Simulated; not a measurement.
# Ba_Ca in CaO (Fm-3m), charge 0

Aim: the structure, spin and electronic states of Ba_Ca in CaO (Fm-3m) with charge 0. The model is a cell of 54 host atoms with 1 Ca taken out and 1 Ba put in.

Program: an electronic-structure code. Level of theory: plane-wave PAW DFT, r2SCAN; relaxation and single points of a defect supercell. Results are calculated unless marked as measured.

**1. Set-up**

The cell holds 54 atoms: 26 Ca, 27 O and 1 Ba. Cell: a = 10.173 Å, b = 10.173 Å, c = 10.173 Å, α = 60.0°, β = 60.0°, γ = 60.0°. It derives from CaO (space group Fm-3m). Nearest the centre at fractional (0.667, 0.667, 0.333): Ba51 at 0.00 Å, O28 at 2.40 Å, O44 at 2.40 Å, O32 at 2.40 Å, O34 at 2.40 Å, O46 at 2.40 Å, O50 at 2.40 Å, Ca21 at 3.39 Å.

Known beforehand: the electronic dielectric constant, 3.85, and the static one, 16.67, computed on the host (DFPT, PBEsol, on the r2SCAN cell), and a cell off the functional's own equilibrium shifts the ionic part.

The cell's shortest repeat is 10.2 Å.

**2. Relaxation, r2SCAN**

Each atom starts 0.05 Å or so off its site in a random direction: a symmetric start keeps its symmetry, and would miss off-centre moves and Jahn–Teller distortions. Forces are taken at one point at (¼, ¼, ¼).

q0.relax/input.yaml reads:

```yaml
crystal:
  lattice:
    - [0.0, 7.19307716, 7.19307716]
    - [7.19307716, 0.0, 7.19307716]
    - [7.19307716, 7.19307716, 0.0]
  atoms:
    - { symbol: Ca, position: [0.0, 0.0, 0.0] }
    - { symbol: O, position: [0.16666667, 0.16666667, 0.16666667] }
    - { symbol: Ca, position: [0.0, 0.0, 0.33333333] }
    - { symbol: O, position: [0.16666667, 0.16666667, 0.5] }
    - { symbol: Ca, position: [0.0, 0.0, 0.66666667] }
    - { symbol: O, position: [0.16666667, 0.16666667, 0.83333333] }
    - { symbol: Ca, position: [0.0, 0.33333333, 0.0] }
    - { symbol: O, position: [0.16666667, 0.5, 0.16666667] }
    - { symbol: Ca, position: [0.0, 0.33333333, 0.33333333] }
    - { symbol: O, position: [0.16666667, 0.5, 0.5] }
    - { symbol: Ca, position: [0.0, 0.33333333, 0.66666667] }
    - { symbol: O, position: [0.16666667, 0.5, 0.83333333] }
    - { symbol: Ca, position: [0.0, 0.66666667, 0.0] }
    - { symbol: O, position: [0.16666667, 0.83333333, 0.16666667] }
    - { symbol: Ca, position: [0.0, 0.66666667, 0.33333333] }
    - { symbol: O, position: [0.16666667, 0.83333333, 0.5] }
    - { symbol: Ca, position: [0.0, 0.66666667, 0.66666667] }
    - { symbol: O, position: [0.16666667, 0.83333333, 0.83333333] }
    - { symbol: Ca, position: [0.33333333, 0.0, 0.0] }
    - { symbol: O, position: [0.5, 0.16666667, 0.16666667] }
    - { symbol: Ca, position: [0.33333333, 0.0, 0.33333333] }
    - { symbol: O, position: [0.5, 0.16666667, 0.5] }
    - { symbol: Ca, position: [0.33333333, 0.0, 0.66666667] }
    - { symbol: O, position: [0.5, 0.16666667, 0.83333333] }
    - { symbol: Ca, position: [0.33333333, 0.33333333, 0.0] }
    - { symbol: O, position: [0.5, 0.5, 0.16666667] }
    - { symbol: Ca, position: [0.33333333, 0.33333333, 0.33333333] }
    - { symbol: O, position: [0.5, 0.5, 0.5] }
    - { symbol: Ca, position: [0.33333333, 0.33333333, 0.66666667] }
    - { symbol: O, position: [0.5, 0.5, 0.83333333] }
    - { symbol: Ca, position: [0.33333333, 0.66666667, 0.0] }
    - { symbol: O, position: [0.5, 0.83333333, 0.16666667] }
    - { symbol: Ca, position: [0.33333333, 0.66666667, 0.33333333] }
    - { symbol: O, position: [0.5, 0.83333333, 0.5] }
    - { symbol: Ca, position: [0.33333333, 0.66666667, 0.66666667] }
    - { symbol: O, position: [0.5, 0.83333333, 0.83333333] }
    - { symbol: Ca, position: [0.66666667, 0.0, 0.0] }
    - { symbol: O, position: [0.83333333, 0.16666667, 0.16666667] }
    - { symbol: Ca, position: [0.66666667, 0.0, 0.33333333] }
    - { symbol: O, position: [0.83333333, 0.16666667, 0.5] }
    - { symbol: Ca, position: [0.66666667, 0.0, 0.66666667] }
    - { symbol: O, position: [0.83333333, 0.16666667, 0.83333333] }
    - { symbol: Ca, position: [0.66666667, 0.33333333, 0.0] }
    - { symbol: O, position: [0.83333333, 0.5, 0.16666667] }
    - { symbol: Ca, position: [0.66666667, 0.33333333, 0.33333333] }
    - { symbol: O, position: [0.83333333, 0.5, 0.5] }
    - { symbol: Ca, position: [0.66666667, 0.33333333, 0.66666667] }
    - { symbol: O, position: [0.83333333, 0.5, 0.83333333] }
    - { symbol: Ca, position: [0.66666667, 0.66666667, 0.0] }
    - { symbol: O, position: [0.83333333, 0.83333333, 0.16666667] }
    - { symbol: Ba, position: [0.66666667, 0.66666667, 0.33333333] }
    - { symbol: O, position: [0.83333333, 0.83333333, 0.5] }
    - { symbol: Ca, position: [0.66666667, 0.66666667, 0.66666667] }
    - { symbol: O, position: [0.83333333, 0.83333333, 0.83333333] }
  host:
    repeats: [3, 3, 3]
    atoms:
      - { symbol: Ca, position: [0.0, 0.0, 0.0] }
      - { symbol: O, position: [0.5, 0.5, 0.5] }
basis:
  ecutwfc: 500
  xc_grid: 2
hamiltonian:
  xc: r2scan
  pseudopotentials: { kind: paw, paw: { folder: soft_1 } }
kpoints:
  mp_grid: { grid: [1, 1, 1], shift: [0.25, 0.25, 0.25] }
scf:
  occupations: { method: fixed }
  max_iter: 60
output:
  forces: true
  charged_corrections:
    epsilon: 3.85
    static_epsilon: 16.67
    defect_position: [0.666667, 0.666667, 0.333333]
relax:
  f_tol: 0.02
  max_steps: 80
  random_displacement: { amplitude: 0.05, seed: 1712 }
checkpoint:
  write: "../q0.relax.run"
  compress: false
  write_wavefunctions: true
  write_every: 100000
```

Started as:

```sh
$ dft run input.yaml --threads 4 --pin off --max-ram 7536MiB --backend cpu --events-out ev --progress --plain --runs-dir out
```

Numbers of over 12 decimals in the logs are rounded to 6 here.

Log:

```text
[... repeated set-up lines and file paths are left out, and long positions are rounded to six places ...]
Engine: dft, aarch64-unknown-linux-gnu
Pseudopotentials: kind: paw
Pseudopotential: Ca, paw, valence charge 10, recommended cutoff 500 eV (meta_gga), soft_1/Ca.paw
Pseudopotential: O, paw, valence charge 6, recommended cutoff 500 eV (meta_gga), soft_1/O.paw
Pseudopotential: Ba, paw, valence charge 10, recommended cutoff 500 eV (meta_gga), soft_1/Ba.paw
Functional definition: r2SCAN
  parameter k0 = 0.174
  parameter k1 = 0.065
  parameter a1 = 4.9479
  exchange = r2scan_x(k0 = k0, k1 = k1, a1 = a1)
  correlation = r2scan_c
Crystal: 54 atoms, lattice volume = 744.345 Å³
Basis set: ecut = 500 eV, 18883 PW (Γ), exchange–correlation on 150×150×150 points (8 copies of the dense FFT grid, shifted against one another)
Bands: 270, of which v1, the nominal top of the filled ones, is band 216 counted from 1 (215 counted from 0)
Symmetry: 1 space group operations
k-points: 1
Non-local potential: Ca, projectors of the file, l = 0: 3, l = 1: 2, l = 2: 2
Non-local potential: O, projectors of the file, l = 0: 2, l = 1: 2, l = 2: 1
Non-local potential: Ba, projectors of the file, l = 0: 3, l = 1: 2, l = 2: 2, l = 3: 2
PAW form: soft (Blöchl's): semilocal exchange-correlation on the pseudo side does not see the compensation charge
PAW frozen core: Ca, regenerated for the run's functional (the file was generated under x = pbe(κ = 0.804, μ = 0.219515), c = pbe(β = 0.066725))
PAW frozen core: O, regenerated for the run's functional (the file was generated under x = pbe(κ = 0.804, μ = 0.219515), c = pbe(β = 0.066725))
PAW frozen core: Ba, regenerated for the run's functional (the file was generated under x = pbe(κ = 0.804, μ = 0.219515), c = pbe(β = 0.066725))
PAW one-centre angular grid: Ca, 302 points (default); XC on 160 Gauss nodes
PAW one-centre angular grid: O, 302 points (default); XC on 160 Gauss nodes
PAW one-centre angular grid: Ba, 302 points (default); XC on 160 Gauss nodes
Initial density: superposition of atomic densities (chi_scale 0.1, normalization cell, long waves kept (reshape's long-wave potential 0.05 eV rms))
Initial wavefunctions: pseudopotential atomic-orbital guess
Functional: x = r2scan, c = r2scan; τ floored in thin density (d = 2e-4 eV/Å³)
SCF iter   1: F=—  HF=-68782.343633 eV  |F-HF|=—  |Δ(HF+E_count)|=         —  Δρ=8.53e-2  dr2=4.77e1  dr2_τ=1.19e0  ethr=3.10e-3  ⟨swp⟩=9.0  Hψ=1423  notcnv=0  defer=54
preconditioner: auto → Resta (q_TF=auto, 2.492 Å⁻¹)  ε∞=3.1  [insulator: Δε(μ)=3.033 eV  Ē_g=18.266 eV  n_scr=180 (ndim 8)  ℏωp=26.5 eV  f_vac=0.000  ε∞_Penn≈3.1]
SCF iter   2: F=—  HF=-68778.330511 eV  |F-HF|=—  |Δ(HF+E_count)|=    4.01e0  Δρ=3.52e-2  dr2=1.04e1  dr2_τ=1.48e0  ethr=3.10e-3  ⟨swp⟩=4.0  Hψ=516  notcnv=0  defer=51
SCF iter   3: F=—  HF=-68778.107664 eV  |F-HF|=—  |Δ(HF+E_count)|=   2.23e-1  Δρ=1.76e-2  dr2=2.40e0  dr2_τ=1.61e-1  ethr=2.41e-3  ⟨swp⟩=3.0  Hψ=345  notcnv=0  defer=54
SCF iter   4: F=—  HF=-68779.013866 eV  |F-HF|=—  |Δ(HF+E_count)|=   9.06e-1  Δρ=4.73e-3  dr2=1.32e-1  dr2_τ=1.12e-2  ethr=5.56e-4  ⟨swp⟩=3.0  Hψ=509  notcnv=0  defer=51
SCF iter   5: F=—  HF=-68779.056839 eV  |F-HF|=—  |Δ(HF+E_count)|=   4.30e-2  Δρ=2.07e-3  dr2=2.53e-2  dr2_τ=3.01e-3  ethr=3.05e-5  ⟨swp⟩=3.0  Hψ=343  notcnv=0  defer=54
SCF iter   6: F=—  HF=-68779.052215 eV  |F-HF|=—  |Δ(HF+E_count)|=   4.62e-3  Δρ=4.29e-4  dr2=7.21e-4  dr2_τ=1.44e-4  ethr=5.86e-6  ⟨swp⟩=2.0  Hψ=406  notcnv=0  defer=51
SCF iter   7: F=—  HF=-68779.054542 eV  |F-HF|=—  |Δ(HF+E_count)|=   2.33e-3  Δρ=9.90e-5  dr2=5.57e-5  dr2_τ=5.46e-6  ethr=1.67e-7  ⟨swp⟩=2.0  Hψ=488  notcnv=0  defer=52
SCF iter   8: F=—  HF=-68779.054558 eV  |F-HF|=—  |Δ(HF+E_count)|=   1.54e-5  Δρ=4.29e-5  dr2=1.07e-5  dr2_τ=1.23e-6  ethr=2.31e-9  ⟨swp⟩=4.0  Hψ=787  notcnv=0
SCF iter   9: F=-68779.054556 eV  HF=-68779.054556 eV  |F-HF|=3.36e-8  |Δ(HF+E_count)|=   1.99e-6  Δρ=7.12e-6  dr2=2.51e-7  dr2_τ=4.29e-8  ethr=2.31e-9  ⟨swp⟩=4.0  Hψ=619  notcnv=0
SCF 1 converged in 9 iterations: F = -68779.054556 eV  dr2 = 2.51e-7
  greatest PAW one-centre occupation: 0.995 electrons in one spin orbital (limit 2), on the Ca atom at site 28 (counted from 0), in its partial waves of l = 0
relax step   1: F+E_penalty+E_count = -68779.05455573 eV  Δ(F+E_penalty+E_count) = +0.000e0 eV  max|allowed force component| = 3.254e0 eV/Å  Δτ_max = 0.0000 Å  (9 SCF iters, dr2 threshold 1.00e-5 eV, accepted)
[... the SCF cycles and remarks between the steps are left out from here to the last step ...]
relax step   2: F+E_penalty+E_count = -68780.82793011 eV  Δ(F+E_penalty+E_count) = -1.773e0 eV  max|allowed force component| = 4.525e-1 eV/Å  Δτ_max = 0.1977 Å  (6 SCF iters, dr2 threshold 1.00e-4 eV, accepted)
relax step   3: F+E_penalty+E_count = -68780.98223190 eV  Δ(F+E_penalty+E_count) = -1.543e-1 eV  max|allowed force component| = 2.360e-2 eV/Å  Δτ_max = 0.0501 Å  (6 SCF iters, dr2 threshold 1.28e-5 eV, accepted)
relax step   4: F+E_penalty+E_count = -68780.98295558 eV  Δ(F+E_penalty+E_count) = -7.237e-4 eV  max|allowed force component| = 2.411e-3 eV/Å  Δτ_max = 0.0035 Å  (6 SCF iters, accepted)
SCF iter   1: F=—  HF=-68780.982951 eV  |F-HF|=—  |Δ(HF+E_count)|=         —  Δρ=2.56e-5  dr2=3.72e-6  dr2_τ=4.80e-5  ethr=1.15e-8  ⟨swp⟩=5.0  Hψ=685  notcnv=0  defer=48
SCF iter   2: F=—  HF=-68780.982959 eV  |F-HF|=—  |Δ(HF+E_count)|=   8.65e-6  Δρ=1.15e-5  dr2=7.10e-7  dr2_τ=8.79e-8  ethr=8.60e-10  ⟨swp⟩=2.0  Hψ=504  notcnv=0  defer=48
SCF iter   3: F=—  HF=-68780.982959 eV  |F-HF|=—  |Δ(HF+E_count)|=   9.89e-8  Δρ=4.55e-6  dr2=1.11e-7  dr2_τ=1.98e-8  ethr=1.64e-10  ⟨swp⟩=2.0  Hψ=411  notcnv=0  defer=48
SCF iter   4: F=-68780.982959 eV  HF=-68780.982959 eV  |F-HF|=7.87e-9  |Δ(HF+E_count)|=   6.87e-9  Δρ=1.49e-6  dr2=9.49e-9  dr2_τ=1.76e-9  ethr=2.31e-11  ⟨swp⟩=4.0  Hψ=683  notcnv=0
SCF 5 converged in 4 iterations: F = -68780.982959 eV  dr2 = 9.49e-9
relax step   5: F+E_penalty+E_count = -68780.98295940 eV  Δ(F+E_penalty+E_count) = -3.823e-6 eV  max|allowed force component| = 6.876e-4 eV/Å  Δτ_max = 0.0003 Å  (4 SCF iters, accepted)
NSCF: frozen V_eff on 1 k-points
the band table was solved once a step of the walk had ended and its energy, with any forces and stress, was formed, with the checks that follow a solve (1249 applications of the Hamiltonian). They found nothing against the state; [...]
iter 1 solved again at ethr=2.20e-12 eV; its pass at ethr=3.10e-3 eV (dr2=9.51e-9 eV) is discarded
SCF iter   1: F=—  HF=-68780.982959 eV  |F-HF|=—  |Δ(HF+E_count)|=         —  Δρ=1.49e-6  dr2=9.48e-9  dr2_τ=1.76e-9  ethr=2.20e-12  ⟨swp⟩=3.0  Hψ=966  notcnv=0
SCF iter   2: F=-68780.982959 eV  HF=-68780.982959 eV  |F-HF|=2.20e-9  |Δ(HF+E_count)|=   7.01e-9  Δρ=8.61e-7  dr2=3.72e-9  dr2_τ=4.52e-10  ethr=2.19e-12  ⟨swp⟩=3.0  Hψ=493  notcnv=0
SCF 6 converged in 2 iterations: F = -68780.982959 eV  dr2 = 3.72e-9
NSCF: frozen V_eff on 1 k-points
the band table was solved once a step of the walk had ended and its energy, with any forces and stress, was formed, with the checks that follow a solve (883 applications of the Hamiltonian). They found nothing against the state; [...]
SCF converged after 2 iterations
Free energy (F): -68780.982959 eV
Harris-Foulkes:  -68780.982959 eV  (|F-HF|=2.20e-9)
Internal energy: -68780.982959 eV  (E = F + TS)
E sigma→0 (E₀):  -68780.982959 eV
Fermi energy:    7.690784 eV
--- Per-component energies (eV) ---
  E_band       = -2847.321192
  E_kinetic    = 11444.466271
  E_local      = -23563.153487  (includes V_loc(G=0)·N_el)
  E_nonlocal   = 3820.966907
  E_hartree    = 7855.620231
  E_xc         = -5466.514150
  E_vxc        = -7662.178034  (∫ρ·V_xc dr)
  E_paw        = -32322.430274  (= ΣΔE_a)
  E_vpaw       = -3067.326842  (= ΣTr[D̂ρ^β])
  E_aug_tail   = 0.007274  (compensation charges beyond the density's cutoff)
  E_vtau       = 468.656289  (kinetic-family band-sum trace: ∫τ·v_τ [+ j·A + Jᵃ·Aᵃ] dr)
  E_ewald      = -30543.416436
  E_core_change = -6.529295  (= ΣΔE_core)
  E_smearing   = -0.000000  (= −TS)
  E_closure    = 0.000000  (closes the sum)
  Σ components = -68780.982959   (vs F -68780.982959, Δ=0.00e0)
--- Forces (eV/Å), atoms counted from 1 ---
  atom   1  Ca     0.00002318    -0.00063378     0.00065611
  atom   2  O      0.00015132    -0.00063686     0.00071928
  [... 25 atoms left out ...]
  atom  28  O      0.00056964    -0.00082982     0.00048582
  [... 3 atoms left out ...]
  atom  32  O      0.00046891    -0.00029820     0.00064170
  atom  33  Ca     0.00074485    -0.00062049     0.00061622
  atom  34  O     -0.00004814    -0.00079953     0.00035749
  atom  35  Ca     0.00011052    -0.00128950     0.00065326
  [... 8 atoms left out ...]
  atom  44  O      0.00028862    -0.00073808     0.00066377
  atom  45  Ca     0.00031614    -0.00100826     0.00043237
  atom  46  O      0.00027127    -0.00030160     0.00090996
  [... 3 atoms left out ...]
  atom  50  O      0.00024157    -0.00079172     0.00005344
  atom  51  Ba     0.00029166    -0.00116747     0.00066776
  [... 3 atoms left out ...]
  max |Σ_I F_I| component: 4.09e-2 eV/Å
--- Band table (eV) ---
  k-point 0: bands = ["-31.3648", "-31.3316", "-31.3132", "-31.3132", [... 262 left out ...] "16.1113", "16.1184", "16.1634", "16.1635"]
--- Relaxed structure (5 steps of the walk, 5 accepted, 0 SCFs on fresh bases) ---
  F+E_penalty+E_count = -68780.98295940 eV   max|allowed force component| = 6.876e-4 eV/Å
  atoms:
    - { symbol: Ca, position: [0.001184, 0.002370, -0.001938] }
    - { symbol: O, position: [0.166403, 0.167537, 0.166879] }
    [... 25 atoms left out ...]
    - { symbol: O, position: [0.489143, 0.490264, 0.510126] }
    [... 3 atoms left out ...]
    - { symbol: O, position: [0.489197, 0.844831, 0.155564] }
    - { symbol: Ca, position: [0.329515, 0.667575, 0.332825] }
    - { symbol: O, position: [0.489103, 0.844784, 0.510012] }
    - { symbol: Ca, position: [0.329466, 0.667566, 0.669678] }
    [... 8 atoms left out ...]
    - { symbol: O, position: [0.843744, 0.490283, 0.155520] }
    - { symbol: Ca, position: [0.666419, 0.330670, 0.332780] }
    - { symbol: O, position: [0.843683, 0.490185, 0.510065] }
    [... 3 atoms left out ...]
    - { symbol: O, position: [0.843627, 0.844770, 0.155484] }
    - { symbol: Ba, position: [0.666435, 0.667457, 0.332840] }
    [... 3 atoms left out ...]
```

It took 1.7 min on 4 threads of Arm Neoverse V1, shared host; peak memory 1.9 GiB.

Step by step:

| step | energy less that of the first step (eV) | largest force component (eV/Å) |
| --- | --- | --- |
| 1 | 0.0000 | 3.2536 |
| 2 | -1.7734 | 0.4525 |
| 3 | -1.9277 | 0.0236 |
| 4 | -1.9284 | 0.0024 |
| 5 | -1.9284 | 0.0007 |

The atoms that moved most (Å, from the sites as typed, ahead of the random displacement, the mean shift of all atoms taken out):

| atom | dx | dy | dz | length |
| --- | --- | --- | --- | --- |
| O46 | -0.001 | 0.153 | -0.001 | 0.153 |
| O28 | 0.000 | 0.001 | -0.153 | 0.153 |
| O44 | -0.152 | 0.001 | 0.000 | 0.152 |
| O34 | 0.152 | 0.000 | -0.001 | 0.152 |
| O50 | -0.001 | 0.000 | 0.152 | 0.152 |
| O32 | 0.000 | -0.152 | 0.000 | 0.152 |
| Ca47 | 0.000 | 0.026 | -0.026 | 0.037 |
| Ca9 | -0.026 | 0.026 | 0.000 | 0.037 |

The largest force component ends at 0.0007 eV/Å, within the tolerance of 0.02 eV/Å. The energy fell by 1.93 eV, counted from the randomly displaced start.

Neighbours of Ba51 at the end:

| atom | distance (Å) |
| --- | --- |
| O46 | 2.550 |
| O28 | 2.550 |
| O44 | 2.550 |
| O34 | 2.550 |
| O50 | 2.550 |
| O32 | 2.550 |
| Ca45 | 3.426 |
| Ca53 | 3.427 |
| Ca15 | 3.427 |
| Ca47 | 3.427 |
| Ca33 | 3.427 |
| Ca9 | 3.427 |
| Ca49 | 3.427 |
| Ca39 | 3.427 |
| Ca35 | 3.427 |
| Ca13 | 3.427 |

[end of part 1 of 2]

[Logs are printed without paths, hosts, clocks, repeated set-up lines and the standing remarks that a program may print on its own settings, such as how far it seeks lower states.]

[Hosts, paths, dates, database ids (printed as entryN), source tags and the programs' standing remarks are cut or masked in the printed files.]

[A defect's name tells the site on which it was built; relaxed atoms can leave that site.]

[For some hosts the program warned that the k-mesh of the response run may be too coarse for force constants and the static dielectric constant; such warnings are not shown here.]
